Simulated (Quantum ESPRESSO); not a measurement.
# BaF2 (Frankdicksonite): phonons by level of theory, part 3 of 3

How much do the vibrations of BaF2 (Frankdicksonite) move from one level of theory to another?

Quantum ESPRESSO 7.5; DFT LDA, scalar-relativistic, plane waves, PseudoDojo norm-conserving pseudopotentials.

So far, mean static dielectric tensor (ions relaxed, fixed cell): step 6 (zone-centre analysis) 7.43; step 11 (PBE PseudoDojo norm-conserving, cell volume +10.2 %) 8.75; step 18 (PBE D3(BJ) GBRV ultrasoft, cell volume +8.8 %, cutoff 45 Ry) 8.30; step 24 (Wu-Cohen GBRV ultrasoft, cell volume +5.6 %, cutoff 45 Ry) 8.15; step 30 (vdW-DF-cx GBRV ultrasoft, cell volume +7.1 %, cutoff 45 Ry) 8.02.

**34. Ground state, LDA, JTH PAW**

scf.in

```
 &control
    calculation='scf',
    prefix='x',
    outdir='./tmp',
    pseudo_dir='./pseudo',
    tprnfor=.true.,
    tstress=.true.,
 /
 &system
    ibrav=0,
    nat=3,
    ntyp=2,
    ecutwfc=50.0,
    ecutrho=250.0,
    occupations='fixed',
    nbnd=14,
 /
 &electrons
    conv_thr=1.0d-12,
    mixing_beta=0.7,
    electron_maxstep=100,
 /
ATOMIC_SPECIES
 Ba    137.3270  Ba.upf
 F      18.9984  F.upf
CELL_PARAMETERS angstrom
    -3.032638809    0.000000000    3.032638809
     0.000000000    3.032638809    3.032638809
    -3.032638809    3.032638809    0.000000000
ATOMIC_POSITIONS crystal
 Ba     0.000000000   0.000000000   0.000000000
 F      0.750000000   0.750000000   0.750000000
 F      0.250000000   0.250000000   0.250000000
K_POINTS automatic
 8 8 8 0 0 0
```

Launch:

```bash
$ OMP_NUM_THREADS=1 mpirun -n 4 pw.x -nk 4 -in scf.in > scf.out
```

Wall time 9.3 s (4 MPI ranks of Arm Neoverse V1, shared host).

Numbers from this step:

| Property | Result |
| --- | --- |
| pressure | 0.1660 GPa |

**35. Linear response at Γ, LDA, JTH PAW**

It starts from a fresh copy of the ground state of step 34.

ph.in

```
phonons
 &inputph
    prefix='x',
    outdir='./tmp',
    fildyn='g.dyn',
    tr2_ph=1.0d-18,
    epsil=.true.,
 /
0.000000000000 0.000000000000 0.000000000000
```

Launch:

```bash
$ OMP_NUM_THREADS=1 mpirun -n 4 ph.x -nk 4 -in ph.in > ph.out
```

The job ended after 2.6 min (4 MPI ranks).

This step gave:

| Quantity | Value |
| --- | --- |
| miss of the charge sum rule | 0.002370 e |
| largest acoustic frequency at the zone centre before the sum rule | 1.21 cm⁻¹ |
| highest optical zone-centre mode (no LO-TO term) | 263.6 cm⁻¹ |
| lowest optical zone-centre mode | 208.0 cm⁻¹ |
| mean high-frequency dielectric constant | 2.448 |
| largest Born charge in size (third of the trace) | 2.608 e |

Born charge (rows field, columns displacement), before the sum rule (e), principal values of the symmetric part by kind of site:

| atom | atoms with these values | low | middle | high | mean |
| --- | --- | --- | --- | --- | --- |
| Ba1 | 1 | 2.61 | 2.61 | 2.61 | 2.61 |
| F2 | 2 | -1.31 | -1.31 | -1.31 | -1.31 |

In full for Ba1:

```
2.61 0.00 0.00
0.00 2.61 0.00
0.00 0.00 2.61
```

The acoustic modes at Γ come out as far as 1.2 cm⁻¹ from zero, where they should vanish, a small numerical error; the Born charges miss their sum rule by 0.0024 e, which is good.

**36. Modes with the sum rule, LDA, JTH PAW**

dynmat.in

```
 &input
    fildyn='g.dyn',
    asr='simple',
    fileig='dynmat.eig',
    lperm=.true.,
 /
```

Launch:

```bash
$ dynmat.x -in dynmat.in > dynmat.out
```

Wall time 0.48 s (1 thread).

Read from the output:

| Quantity | Value |
| --- | --- |
| mean static dielectric constant | 7.112 |

Unit eigenvectors of the mass-weighted matrix after the sum rule; no LO-TO term. The modes at Γ (shares of kinetic energy by element, %):

| mode | frequency (cm⁻¹) | symmetry | Ba % | F % |
| --- | --- | --- | --- | --- |
| 1 | 0.0 | acoustic | 78 | 22 |
| 2 | 0.0 | acoustic | 78 | 22 |
| 3 | 0.0 | acoustic | 78 | 22 |
| 4 | 208.0 | T1u | 22 | 78 |
| 5 | 208.0 | T1u | 22 | 78 |
| 6 | 208.0 | T1u | 22 | 78 |
| 7 | 263.6 | T2g | 0 | 100 |
| 8 | 263.6 | T2g | 0 | 100 |
| 9 | 263.6 | T2g | 0 | 100 |

With LDA and JTH PAW the highest optical mode lies at 264 cm⁻¹, +1.9 % from the first level, in a cell 0.3 % larger.

**37. The ladder**

Simple sum rule. Levels:

| functional | potentials | ecutwfc (Ry) | k mesh | volume (Å³/atom) | pressure (GPa) | gap (eV) | optical mode 1 (cm⁻¹) | optical mode 2 (cm⁻¹) | optical mode 3 (cm⁻¹) | optical mode 4 (cm⁻¹) | optical mode 5 (cm⁻¹) | optical mode 6 (cm⁻¹) | mean ε∞ | CPU time (s) |
| --- | --- | --- | --- | --- | --- | --- | --- | --- | --- | --- | --- | --- | --- | --- |
| LDA | PseudoDojo norm-conserving | 84 | 8x8x8 | 18.55 | -0.01 | 6.712 | 202.2 | 202.2 | 202.2 | 258.8 | 258.8 | 258.8 | 2.449 | 1240 |
| PBE | PseudoDojo norm-conserving | 84 | 8x8x8 | 20.44 | 0 | 6.685 | 166.4 | 166.4 | 166.4 | 232.8 | 232.8 | 232.8 | 2.322 | 1688 |
| PBE+D3(BJ) | GBRV ultrasoft | 45 | 8x8x8 | 20.17 | 0 | 6.738 | 175.7 | 175.7 | 175.7 | 238.5 | 238.5 | 238.5 | 2.346 | 667 |
| Wu-Cohen GGA | GBRV ultrasoft | 45 | 8x8x8 | 19.58 | -0.01 | 6.872 | 182.8 | 182.8 | 182.8 | 242.4 | 242.4 | 242.4 | 2.4 | 685.1 |
| vdW-DF-cx | GBRV ultrasoft | 45 | 8x8x8 | 19.86 | -0.01 | 6.868 | 182.5 | 182.5 | 182.5 | 243 | 243 | 243 | 2.368 | 1066 |
| LDA | JTH PAW | 50 | 8x8x8 | 18.59 | 0.17 | 6.657 | 208 | 208 | 208 | 263.6 | 263.6 | 263.6 | 2.448 | 657 |

**38. What came out**

```
space group after relaxation                                                        : Fm-3m
volume per atom                                                                     : 18.5 Å³
gap on the k-mesh                                                                   : 6.71 eV
highest optical zone-centre mode (no LO-TO term)                                    : 258.8 cm⁻¹
lowest optical zone-centre mode                                                     : 202.2 cm⁻¹
highest mode moved by the LO-TO term                                                : 352.1 cm⁻¹
mean high-frequency dielectric constant                                             : 2.45
largest Born charge in size (third of the trace)                                    : 2.62 e
mean static dielectric constant                                                     : 7.43
imaginary optical modes at the zone centre, first level (no q mesh in this session) : none
highest listed optical mode, LDA with PseudoDojo NC                                 : 258.8 cm⁻¹
highest listed optical mode, PBE with PseudoDojo NC                                 : 232.8 cm⁻¹
highest listed optical mode, PBE+D3(BJ) with GBRV ultrasoft                         : 238.5 cm⁻¹
highest listed optical mode, Wu-Cohen GGA with GBRV ultrasoft                       : 242.4 cm⁻¹
highest listed optical mode, vdW-DF-cx with GBRV ultrasoft                          : 243.0 cm⁻¹
highest listed optical mode, LDA with JTH PAW                                       : 263.6 cm⁻¹
```

Counted from their means, the levels span 9.7 % in volume and 12.5 % in the highest listed mode. ε∞ runs from 2.322 to 2.449 over the levels. At the LDA level the optical modes of BaF2 (Frankdicksonite) at the zone centre (no LO-TO term) run from 202 to 259 cm⁻¹. Along the directions run, the highest mode that the macroscopic field moves lies at 352 cm⁻¹. Lattice motion raises the mean dielectric constant from 2.449 to 7.429. The Born charge of F is -1.309 e against a formal charge of -1, somewhat above it. Of the 6 optical modes, 3 are infrared active alone and 3 are Raman active alone; inversion symmetry keeps the two sets apart. These are harmonic frequencies at zero temperature: anharmonic shifts and linewidths and thermal expansion are left out. Spin-orbit coupling is left out, which can matter for the heavy elements here.

[Host names and launcher messages were left out of these logs when they were recorded.]

[Logs are printed without paths, hosts, clocks, repeated set-up lines and the standing remarks that a program may print on its own settings, such as how far it seeks lower states.]

[Hosts, paths, dates, database ids (printed as entryN), source tags and the programs' standing remarks are cut or masked in the printed files.]
